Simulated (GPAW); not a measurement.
# Bands by layer and vacuum level of monolayer H-NiS2, part 4 of 4

Wanted: the bands by layer, the work function or ionisation potential, and valence spectra of monolayer H-NiS2.

GPAW 26.7.0; DFT, PBEsol, PAW datasets of GPAW, plane waves, scalar-relativistic.

So far, work function, upper face (eV): step 3 (relaxing the atoms) 3.88.

## 4. Bands by layer (continued)

From the Fermi level. The planar mean, electrostatic potential by z:

z (Å), planar mean, electrostatic potential (eV) and a bar from the least value:
```
        0        3.9 ##############################
        1        3.9 ##############################
        2        3.9 ##############################
        3        3.9 ##############################
        4        3.9 ##############################
        5        3.9 ##############################
        6        3.5 #############################
        7       -4.3 ############
        8       -9.5 
        9       -9.0 #
       10       -8.1 ###
       11        3.3 #############################
       12        3.9 ##############################
       13        3.9 ##############################
       14        3.9 ##############################
       15        3.9 ##############################
       16        3.9 ##############################
       17        3.9 ##############################
```

The DOS has structure finer than the step of the table below, so its rows give means over 0.5 eV, whole bins alone (the curve runs from -18.6 to 5.5 eV). Peaks (eV: height): -5.90: 4.53, -5.20: 4.40, -4.00: 4.87, -2.60: 4.79, -2.00: 4.58, 0.30: 4.37, 4.80: 4.77.

DOS against E, zero at the Fermi level; means over each step:

```csv
E (eV),DOS (states/eV/cell)
-18.0,0
-17.5,0.167
-17.0,1.10
-16.5,2.32
-16.0,0.410
-15.5,0
-15.0,0
-14.5,0
-14.0,0
-13.5,0.00245
-13.0,0.621
-12.5,2.02
-12.0,1.35
-11.5,9.5e-4
-11.0,0
-10.5,0
-10.0,0
-9.5,0
-9.0,0
-8.5,7.0e-4
-8.0,0.554
-7.5,1.81
-7.0,1.29
-6.5,0.719
-6.0,3.37
-5.5,3.33
-5.0,2.93
-4.5,1.54
-4.0,3.85
-3.5,0.609
-3.0,0.791
-2.5,4.13
-2.0,3.89
-1.5,3.80
-1.0,1.93
-0.5,0.988
0.0,1.81
0.5,3.21
1.0,0.922
1.5,1.33
2.0,1.21
2.5,0.109
3.0,0.113
3.5,0.855
4.0,2.07
4.5,2.43
5.0,2.99
```

Electrostatic potential energy averaged over the atom's compensation charge by atom:

```csv
atom,electrostatic potential energy averaged over the atom's compensation charge (eV)
S1,-190
Ni2,-64
S3,-190
```

States with weight above 0.08 nearest the zero at K of the zone, within the window kept, -7.9 to 1.0 eV (levels that the program groups as degenerate share a row):

```csv
E (eV),"weight, total","weight, top","weight, middle",spin
-2.71,1.00,0.00,0.79,down
-2.71,1.00,0.00,0.79,up
-2.70,1.00,0.03,0.44,down
-2.70,1.00,0.03,0.44,up
-2.48,1.00,0.16,0.32,down
-2.48,1.00,0.16,0.32,up
-1.42,1.00,0.03,0.79,down
-1.42,1.00,0.03,0.79,up
0.01,1.00,0.14,0.11,up
0.01,1.00,0.14,0.11,down
```

States with weight above 0.08 nearest the zero at Γ of the zone, within the window kept, -7.9 to 1.0 eV (levels that the program groups as degenerate share a row):

```csv
E (eV),"weight, total","weight, top","weight, middle",spin
-3.63,2.00,0.06,0.59,up
-3.62,2.00,0.06,0.59,down
-1.86,1.00,0.13,0.22,down
-1.86,1.00,0.13,0.22,up
-0.03,1.00,0.28,0.16,down
-0.03,1.00,0.28,0.16,up
0.09,2.00,0.13,0.53,up
0.10,2.00,0.13,0.53,down
0.24,2.00,0.17,0.18,up
0.24,2.00,0.17,0.18,down
```

States with weight above 0.08 nearest the zero at M of the zone, within the window kept, -7.9 to 1.0 eV (levels that the program groups as degenerate share a row):

```csv
E (eV),"weight, total","weight, top","weight, middle",spin
-2.62,1.00,0.07,0.35,down
-2.62,1.00,0.07,0.35,up
-2.18,1.00,0.03,0.72,down
-2.18,1.00,0.03,0.72,up
-1.99,1.00,0.17,0.21,up
-1.99,1.00,0.17,0.21,down
-1.73,1.00,0.03,0.60,up
-1.73,1.00,0.03,0.60,down
0.72,1.00,0.10,0.09,up
0.72,1.00,0.10,0.09,down
```

The largest force component on a free atom is 0.009 eV/Å, so the atoms are at rest for these settings too. The starting moments died away, so the state found is non-magnetic.

## 5. Core levels by total-energy differences

System of this step: NiS2. The cell holds 12 atoms: 8 S and 4 Ni. Cell: a = 6.915 Å, b = 6.915 Å, c = 17.143 Å, α = 90.0°, β = 90.0°, γ = 120.0°. It derives from NiS2. How the cell was made: sheets cut from a layered crystal; 1 sheet. Regions: L1, 4 atoms (4 S); L2, 4 atoms (4 Ni); L3, 4 atoms (4 S). Vacuum lies along c.

Core levels are what XPS measures. Each chosen atom gets a core hole in a self-consistent pass of its own, in a cell repeated 2×2×1 to part the hole from its images.

File run.py:

```python
import json
import numpy as np
from ase import Atoms
from ase.parallel import paropen
from gpaw import GPAW, PW, FermiDirac, Mixer, MixerDif, setup_paths

setup_paths.insert(0, '.')
atoms = Atoms(['S', 'S', 'S', 'S', 'Ni', 'Ni', 'Ni', 'Ni', 'S', 'S', 'S', 'S'],
              cell=[[6.914667, -3e-06, 0.0], [-3.457336, 5.9883, 0.0], [0.0, 0.0, 17.143441]],
              scaled_positions=[[0.333333, 0.166666, 0.562628], [0.333333, 0.666666, 0.562628], [0.833333, 0.166666, 0.562628], [0.833333, 0.666666, 0.562628], [0.166667, 0.333334, 0.5], [0.166667, 0.833334, 0.5], [0.666667, 0.333334, 0.5], [0.666667, 0.833334, 0.5], [0.333333, 0.166666, 0.437372], [0.333333, 0.666666, 0.437372], [0.833333, 0.166666, 0.437372], [0.833333, 0.666666, 0.437372]],
              pbc=(True, True, True),
              magmoms=[0.0, 0.0, 0.0, 0.0, 1.0, 1.0, 1.0, 1.0, 0.0, 0.0, 0.0, 0.0])
params = dict(mode=PW(420),
              xc='PBEsol',
              kpts={'size': (6, 6, 1), 'gamma': True},
              occupations=FermiDirac(0.05),
              nbands=-8,
              maxiter=200,
              txt='gs.txt',
              mixer=MixerDif(0.05, 8, 80))
atoms.calc = calc = GPAW(**params)
atoms.get_potential_energy()
ef = calc.get_fermi_level()
nk, ns = len(calc.get_ibz_k_points()), calc.get_number_of_spins()
out = dict(free=atoms.get_potential_energy(force_consistent=True), ef=ef, nel=calc.get_number_of_electrons(), cell=atoms.cell[:], frac=atoms.get_scaled_positions(wrap=False),
           eig=[[calc.get_eigenvalues(k, s) for k in range(nk)] for s in range(ns)], forces=atoms.get_forces(apply_constraint=False), moments=atoms.get_magnetic_moments())
out['v'] = calc.get_electrostatic_potential().mean(axis=(0, 1))
out['site_potential'] = calc.get_atomic_electrostatic_potentials()
e0 = out['free'] + calc.get_reference_energy()
out['levels'] = {}
for i in [0, 4]:
    hole = atoms.copy()
    hole.calc = GPAW(**{**params, 'charge': -1, 'txt': f'hole{i}.txt', 'setups': {**params.get('setups', {}), i: 'hole' + params.get('setups', {}).get(atoms[i].symbol, '')}})
    out['levels'][i] = hole.get_potential_energy(force_consistent=True) + hole.calc.get_reference_energy() - e0
    with paropen('out.json', 'w') as f:
        json.dump(out, f, default=lambda a: a.tolist())
```

Run with:

```sh
> gpaw-setup -f PBEsol S > setup.log
> gpaw-setup -f PBEsol Ni > setup.log
> gpaw-setup -f PBEsol --core-hole=2p,1.0 --name=hole Ni > setup.log
> gpaw-setup -f PBEsol --core-hole=2p,1.0 --name=hole S > setup.log
> OMP_NUM_THREADS=1 mpirun -n 4 gpaw python run.py > run.log
```

Numbers of over 12 decimals in the logs are rounded to 6 here.

The program printed:

```text
__  _  _
 | _ |_)|_||  |
 |__||  | ||/\| - 26.7.0

units:  Angstrom and eV
cores:  4
OpenMP: True

Versions:

Paths:

Git-hashes:

OMP_NUM_THREADS: 1

Environment variables:
  GPAW_CPUPY:          False
  GPAW_DEBUG:          False
  GPAW_MPI_BACKEND:    cgpaw
  GPAW_MPI_OPTIONS:    None
  GPAW_NO_C_EXTENSION: False
  GPAW_NO_GPU_MPI:     False
  GPAW_TRACE:          False
  GPAW_USE_GPUS:       False

Input parameters:
  mode=PW(ecut=420.0),
  kpts=MonkhorstPack(size=(6, 6, 1), gamma=True),
  maxiter=200,
  mixer=Pulay(name='pulay', nmaxold=8, beta=0.05, weight=80, sigma=0.015, g_ss=None),
  nbands=-8,
  occupations=Occupations(name='fermi-dirac', width=0.05, fixmagmom=False),
  xc=XC(name='PBEsol')

Diagonalizing LCAO Hamiltonian
Converting LCAO to pw mode

             S        S
          Ni      Ni
                S       S
            Ni       Ni

                S       S

Atoms  # Å, Bohr magnetons
|    | symbol |         x |        y |        z |    initial magnetic moments |
|----|--------|-----------|----------|----------|-----------------------------|
|  0 |      S |  1.728666 | 0.998045 | 9.645380 | ( 0.0000,  0.0000,  0.0000) |
|  1 |      S | -0.000002 | 3.992195 | 9.645380 | ( 0.0000,  0.0000,  0.0000) |
|  2 |      S |  5.186000 | 0.998044 | 9.645380 | ( 0.0000,  0.0000,  0.0000) |
[...]
|  4 |     Ni | -0.000001 | 1.996103 | 8.571720 | ( 0.0000,  0.0000,  1.0000) |
|  5 |     Ni | -1.728669 | 4.990253 | 8.571720 | ( 0.0000,  0.0000,  1.0000) |
|  6 |     Ni |  3.457333 | 1.996102 | 8.571720 | ( 0.0000,  0.0000,  1.0000) |
|  7 |     Ni |  1.728665 | 4.990252 | 8.571720 | ( 0.0000,  0.0000,  1.0000) |
[...]
| 10 |      S |  5.186000 | 0.998044 | 7.498061 | ( 0.0000,  0.0000,  0.0000) |
| 11 |      S |  3.457332 | 3.992194 | 7.498061 | ( 0.0000,  0.0000,  0.0000) |

Unit cell  # Å
| periodic |         x |         y |         z |   lengths |     angles |
|----------|-----------|-----------|-----------|-----------|------------|
|      yes |  6.914667 | -0.000003 |  0.000000 |  6.914667 |  90.000000 |
|      yes | -3.457336 |  5.988300 |  0.000000 |  6.914688 |  90.000000 |
|      yes |  0.000000 |  0.000000 | 17.143441 | 17.143441 | 119.999949 |

Number of symmetries: 2
Symmetry operations  # r_c * U_cc + t_c -> r_c
|   | kind |            matrix            |
|---|------|------------------------------|
| 0 |  E   |  1, 0, 0,  0, 1, 0,  0, 0, 1 |
| 1 |  σ   |  1, 0, 0,  0, 1, 0,  0, 0,-1 |

BZ-sampling:
  Number of BZ points: 36
  Number of IBZ points: 20

  Monkhorst-Pack size: [6, 6, 1]
  Monkhorst-Pack shift: [0.083333, 0.083333, 0.0]

K-points  # in reciprocal-cell coordinates
|     |                                coordinates |     weight |
[...]
ecut: 3360.0  # eV

xc functional:
  name: PBEsol with 2 nearest neighbor stencil

Initialization done in: 6.348 s

convergence criteria:
- Maximum [total energy] change in last 3 cyles: 0.0005 eV / valence electron
- Maximum integral of absolute [dens]ity change: 0.0001 electrons / valence electron
- Maximum integral of absolute [eigenst]ate change: 4e-08 eV^2 / valence electron
maximum number of iterations: 200

SCF iterations
|iter     |     time |      energy | eigst |  dens |  magmom |
|---------|----------|-------------|-------|-------|---------|
|iter:   1|       0s |  -71.259046 | +0.86 |       |  +4.0015|
|iter:   2|      19s |  -68.995133 | -0.14 | -0.96 |  +3.8293|
|iter:   3|      38s |  -67.364162 | -0.45 | -1.05 |  +3.3414|
|iter:   4|      56s |  -67.243068 | -0.96 | -1.21 |  +3.2825|
[...]
|iter:   8|     129s |  -67.341181 | -1.37 | -1.45 |  +0.4710|
|iter:   9|     147s |  -67.324665 | -2.05 | -1.95 |  +0.5551|
|iter:  10|     164s |  -67.362796c| -2.79 | -2.01 |  +0.3852|
|iter:  11|     182s |  -67.330138c| -2.37 | -1.96 |  +0.1501|
|iter:  12|     200s |  -67.332050c| -2.98 | -2.50 |  +0.1943|
[...]
|iter:  23|     405s |  -67.336174c| -6.60 | -3.94 |  +0.0033|
|iter:  24|     423s |  -67.336177c| -6.47 | -3.97 |  +0.0028|
|iter:  25|     440s |  -67.336181c| -6.72 | -4.15c|  +0.0024|
|iter:  26|     458s |  -67.336183c| -7.08 | -4.31c|  +0.0025|
|iter:  27|     474s |  -67.336183c| -7.41c| -4.46c|  +0.0023|

Converged in 27 steps
SCF loop duration: 492.087 s (18.225 s/step)
Energy contributions relative to reference atoms: (reference = -252051.949959)

Energy contributions:
  Kinetic:          65.972472
  Coulomb:         -52.894858
  Zero:              0.616327
  External:          0.000000
  Xc:              -81.008171
  Entropy:          -0.043905
  Spinorbit:         0.000000
  ----------------------------
  Free energy:     -67.358135
  Extrapolated:    -67.336183

dipole moment: (8.141388, -4.700482, 0.000029)  # |e|*Ang

Total magnetic moment: (0.000000, 0.000000, 0.002330)

Local magnetic moments
|        x |        y |        z |
|----------|----------|----------|
| 0.000000 | 0.000000 | 0.000083 |  # S    0
| 0.000000 | 0.000000 | 0.000083 |  # S    1
| 0.000000 | 0.000000 | 0.000083 |  # S    2
[...]
Fermi level: -0.776
Eigenvalues  # (at kpt = [0.000, 0.000, 0.000])
| band index |      eig [eV] | occ [0-1] |      eig [eV] | occ [0-1] |
|------------|---------------|-----------|---------------|-----------|
|          0 |       -65.339 |     1.000 |       -65.338 |     1.000 |
|        ... |               |           |               |           |
|         46 |        -2.769 |     1.000 |        -2.769 |     1.000 |
|         47 |        -2.769 |     1.000 |        -2.769 |     1.000 |
[...]
|         61 |         1.051 |     0.000 |         1.051 |     0.000 |
|        ... |               |           |               |           |
|         65 |         2.886 |     0.000 |         2.886 |     0.000 |

No gap
No difference between direct/indirect transitions

Forces  # eV/Ang
|        x |        y |        z |
|----------|----------|----------|
[...]
|  0.00010 | -0.00006 | -0.00865 |  # S   10
|  0.00000 |  0.00011 | -0.00865 |  # S   11

Force computation time: 2.232  # s
```

Wall time 35 min (4 MPI ranks of Arm Neoverse V2, shared host).

The run was cut off at its time limit.

## 6. Other settings

This step: DFT, PBEsol, PAW datasets of GPAW, plane waves, scalar-relativistic; changed: eigensolver = "rmm-diis", mixer = [0.2, 10, 100] (GPAW 26.7.0).

System of this step: NiS2. The cell holds 3 atoms: 2 S and 1 Ni. Cell: a = 3.457 Å, b = 3.457 Å, c = 17.143 Å, α = 90.0°, β = 90.0°, γ = 120.0°. It derives from NiS2. How the cell was made: sheets cut from a layered crystal; 1 sheet. Regions: L1, 1 atom (1 S); L2, 1 atom (1 Ni); L3, 1 atom (1 S). Vacuum lies along c.

Other settings are tried.

File run.py:

```python
import json
import numpy as np
from ase import Atoms
from ase.parallel import paropen
from gpaw import GPAW, PW, FermiDirac, Mixer, MixerDif, setup_paths

setup_paths.insert(0, '.')
atoms = Atoms(['S', 'Ni', 'S'],
              cell=[[3.457334, -2e-06, 0.0], [-1.728668, 2.99415, 0.0], [0.0, 0.0, 17.143441]],
              scaled_positions=[[0.666666, 0.333332, 0.562628], [0.333334, 0.666668, 0.5], [0.666666, 0.333332, 0.437372]],
              pbc=(True, True, True),
              magmoms=[0.0, 1.0, 0.0])
params = dict(mode=PW(420),
              xc='PBEsol',
              kpts={'size': (12, 12, 1), 'gamma': True},
              occupations=FermiDirac(0.05),
              nbands=-8,
              maxiter=200,
              txt='gs.txt',
              eigensolver='rmm-diis',
              mixer=MixerDif(0.2, 10, 100))
atoms.calc = calc = GPAW(**params)
atoms.get_potential_energy()
ef = calc.get_fermi_level()
nk, ns = len(calc.get_ibz_k_points()), calc.get_number_of_spins()
out = dict(free=atoms.get_potential_energy(force_consistent=True), ef=ef, nel=calc.get_number_of_electrons(), cell=atoms.cell[:], frac=atoms.get_scaled_positions(wrap=False),
           eig=[[calc.get_eigenvalues(k, s) for k in range(nk)] for s in range(ns)], forces=atoms.get_forces(apply_constraint=False), moments=atoms.get_magnetic_moments())
out['v'] = calc.get_electrostatic_potential().mean(axis=(0, 1))
dos = calc.dos(shift_fermi_level=False)
e = ef + np.arange(-30, 12, 0.05)
out['e'], out['dos'] = e - ef, dos.raw_dos(e, width=0.15)
with paropen('out.json', 'w') as f:
    json.dump(out, f, default=lambda a: a.tolist())
```

Run with:

```sh
> gpaw-setup -f PBEsol S > setup.log
> gpaw-setup -f PBEsol Ni > setup.log
> OMP_NUM_THREADS=1 mpirun -n 4 gpaw python run.py > run.log
```

The program printed:

```text
__  _  _
 | _ |_)|_||  |
 |__||  | ||/\| - 26.7.0

units:  Angstrom and eV
cores:  4
OpenMP: True

Versions:

Paths:

Git-hashes:

OMP_NUM_THREADS: 1

Environment variables:
  GPAW_CPUPY:          False
  GPAW_DEBUG:          False
  GPAW_MPI_BACKEND:    cgpaw
  GPAW_MPI_OPTIONS:    None
  GPAW_NO_C_EXTENSION: False
  GPAW_NO_GPU_MPI:     False
  GPAW_TRACE:          False
  GPAW_USE_GPUS:       False

Input parameters:
  mode=PW(ecut=420.0),
  eigensolver=RMMDIIS(niter=1, diis_steps=1, max_buffer_mem=209715200, trial_step=None),
  kpts=MonkhorstPack(size=(12, 12, 1), gamma=True),
  maxiter=200,
  mixer=Pulay(name='pulay', nmaxold=10, beta=0.2, weight=100, sigma=0.015, g_ss=None),
  nbands=-8,
  occupations=Occupations(name='fermi-dirac', width=0.05, fixmagmom=False),
  xc=XC(name='PBEsol')

Diagonalizing LCAO Hamiltonian
Converting LCAO to pw mode

           S
        Ni

           S

Atoms  # Å, Bohr magnetons
|   | symbol |         x |        y |        z |    initial magnetic moments |
|---|--------|-----------|----------|----------|-----------------------------|
| 0 |      S |  1.728667 | 0.998045 | 9.645380 | ( 0.0000,  0.0000,  0.0000) |
| 1 |     Ni | -0.000001 | 1.996103 | 8.571720 | ( 0.0000,  0.0000,  1.0000) |
| 2 |      S |  1.728667 | 0.998045 | 7.498061 | ( 0.0000,  0.0000,  0.0000) |

Unit cell  # Å
| periodic |         x |         y |         z |   lengths |     angles |
|----------|-----------|-----------|-----------|-----------|------------|
|      yes |  3.457334 | -0.000002 |  0.000000 |  3.457334 |  90.000000 |
|      yes | -1.728668 |  2.994150 |  0.000000 |  3.457344 |  90.000000 |
|      yes |  0.000000 |  0.000000 | 17.143441 | 17.143441 | 119.999957 |

Number of symmetries: 2
Symmetry operations  # r_c * U_cc + t_c -> r_c
|   | kind |            matrix            |
|---|------|------------------------------|
| 0 |  E   |  1, 0, 0,  0, 1, 0,  0, 0, 1 |
| 1 |  σ   |  1, 0, 0,  0, 1, 0,  0, 0,-1 |

BZ-sampling:
  Number of BZ points: 144
  Number of IBZ points: 74

  Monkhorst-Pack size: [12, 12, 1]
  Monkhorst-Pack shift: [0.041667, 0.041667, 0.0]

K-points  # in reciprocal-cell coordinates
|     |                                coordinates |     weight |
|-----|--------------------------------------------|------------|
|   0 | ( -0.00000000,  -0.00000000,   0.00000000) | 0.00694444 |
|   1 | ( -0.00000000,   0.08333333,   0.00000000) | 0.01388889 |
|   2 | ( -0.00000000,   0.16666667,   0.00000000) | 0.01388889 |
[...]
|   9 | (  0.08333333,  -0.25000000,   0.00000000) | 0.01388889 |
| ... |                                            |            |
|  73 | (  0.50000000,   0.50000000,   0.00000000) | 0.00694444 |

Plane wave coefficients: 3487
Cutoff: 420.0 eV

Spin-components: 2 (collinear spins)
Bands:           22
Projectors:      16
Spin-degeneracy: 1
Datatype:        complex128

  Storage: CPU
  Wave functions: 180_200_064 bytes (45_050_016 per core)
  Projectors: 94_195_488 bytes (23_548_872 per core)

Parallelization:
  kpt:    4
  domain: 1
  band:   1

Density:
  Valence electrons: 28.0
  Components: 2
  Grid points: [18 18 84]
  Charge: 0.0  # |e|

Potential:
  Grid points: [18 18 84]

species:
  S:
    name:    Sulfur
    Z:       16.0
    valence: 6
    core:    10
    charge:  0.0  # [|e|]
    compensation charges:
      type: gauss
      rc: 0.24  # [Å]
      lmax: 2
    cutoffs:
      filter: 1.77  # [Å]
      core: 1.66  # [Å]
    projectors
    | kind |    occ | energy [eV] | rcut [Å] |
    |------|--------|-------------|----------|
    |   3s |  2.000 |     -17.192 |    0.974 |
    |   3p |  4.000 |      -6.978 |    0.979 |
    |    s |        |      10.020 |    0.974 |
    |    p |        |      20.234 |    0.979 |
    |    d |        |       0.000 |    0.900 |

    Using partial waves for S as LCAO basis

  Ni:
    name:    Nickel
    Z:       28.0
    valence: 16
    core:    12
    charge:  0.0  # [|e|]
    compensation charges:
      type: gauss
      rc: 0.36  # [Å]
      lmax: 2
    cutoffs:
      filter: 2.14  # [Å]
      core: 1.98  # [Å]
    projectors
    | kind |    occ | energy [eV] | rcut [Å] |
    |------|--------|-------------|----------|
    |   4s |  2.000 |      -5.661 |    1.164 |
    |   3p |  6.000 |     -71.261 |    1.207 |
    |   4p |  0.000 |      -1.193 |    1.207 |
    |   3d |  8.000 |      -8.901 |    1.138 |
    |    s |        |      21.550 |    1.164 |
    |    d |        |      18.310 |    1.138 |

    Using partial waves for Ni as LCAO basis

Reference energy: -63012.987490  # eV

eigensolver:
  RMMDIIS
  Converge bands: occupied

density mixing:
  Pulay-Mixer
  Linear mixing parameters: 0.2
  Old densities: 10
  Fourier metric: weight=100, sigma=0.015

occupation numbers:
  Fermi-Dirac:
    width: 0.0500  # eV

poisson solver:
  ecut: 3360.0  # eV

xc functional:
  name: PBEsol with 2 nearest neighbor stencil

Initialization done in: 1.551 s

convergence criteria:
- Maximum [total energy] change in last 3 cyles: 0.0005 eV / valence electron
- Maximum integral of absolute [dens]ity change: 0.0001 electrons / valence electron
- Maximum integral of absolute [eigenst]ate change: 4e-08 eV^2 / valence electron
maximum number of iterations: 200

SCF iterations
|iter     |     time |      energy | eigst |  dens |  magmom |
|---------|----------|-------------|-------|-------|---------|
|iter:   1|       0s |  -14.369214 | +0.94 |       |  +1.0004|
|iter:   2|       2s |  -12.201236 | +1.35 | -0.95 |  +0.8269|
|iter:   3|       4s |  -11.805611 | +1.15 | -1.08 |  +0.7651|
|iter:   4|       6s |  -11.622761 | +1.43 | -1.21 |  +0.3461|
[...]
|iter: 199|     412s |  480.182166 | +2.83 | -1.17 |  +0.1240|
|iter: 200|     414s |  483.709567 | +2.83 | -1.18 |  +0.3770|

rank=0 L31:     raise KohnShamConvergenceError
rank=0 L32: gpaw.KohnShamConvergenceError
rank=2 L31:     raise KohnShamConvergenceError
rank=2 L32: gpaw.KohnShamConvergenceError
GPAW CLEANUP (node 2): <class 'gpaw.KohnShamConvergenceError'> occurred.  Calling MPI_Abort!
GPAW CLEANUP (node 0): <class 'gpaw.KohnShamConvergenceError'> occurred.  Calling MPI_Abort!
rank=1 L31:     raise KohnShamConvergenceError
rank=1 L32: gpaw.KohnShamConvergenceError
GPAW CLEANUP (node 1): <class 'gpaw.KohnShamConvergenceError'> occurred.  Calling MPI_Abort!
rank=3 L31:     raise KohnShamConvergenceError
rank=3
```

Run time: 7.1 min. Hardware: 4 MPI ranks.

The run stopped without converging, so none of its numbers is a property of the system.

## 7. What came out

| Quantity | Value |
| --- | --- |
| work function | 3.88 eV |

The Fermi level of monolayer H-NiS2 lies 3.88 eV below the vacuum. The structure comes from a computed Materials Project entry, not from a measurement. Small or evenly spaced maxima in the DOS and spectra can be ripples of the k-mesh.

[Logs are printed without paths, hosts, clocks, repeated set-up lines and the standing remarks that a program may print on its own settings, such as how far it seeks lower states.]

[Hosts, paths, dates, database ids (printed as entryN), source tags and the programs' standing remarks are cut or masked in the printed files.]

[Maps of the electrostatic potential energy from the unnamed code leave out the sawtooth potential of an applied field or a dipole correction, so their vacuum need not be flat; work functions include it.]
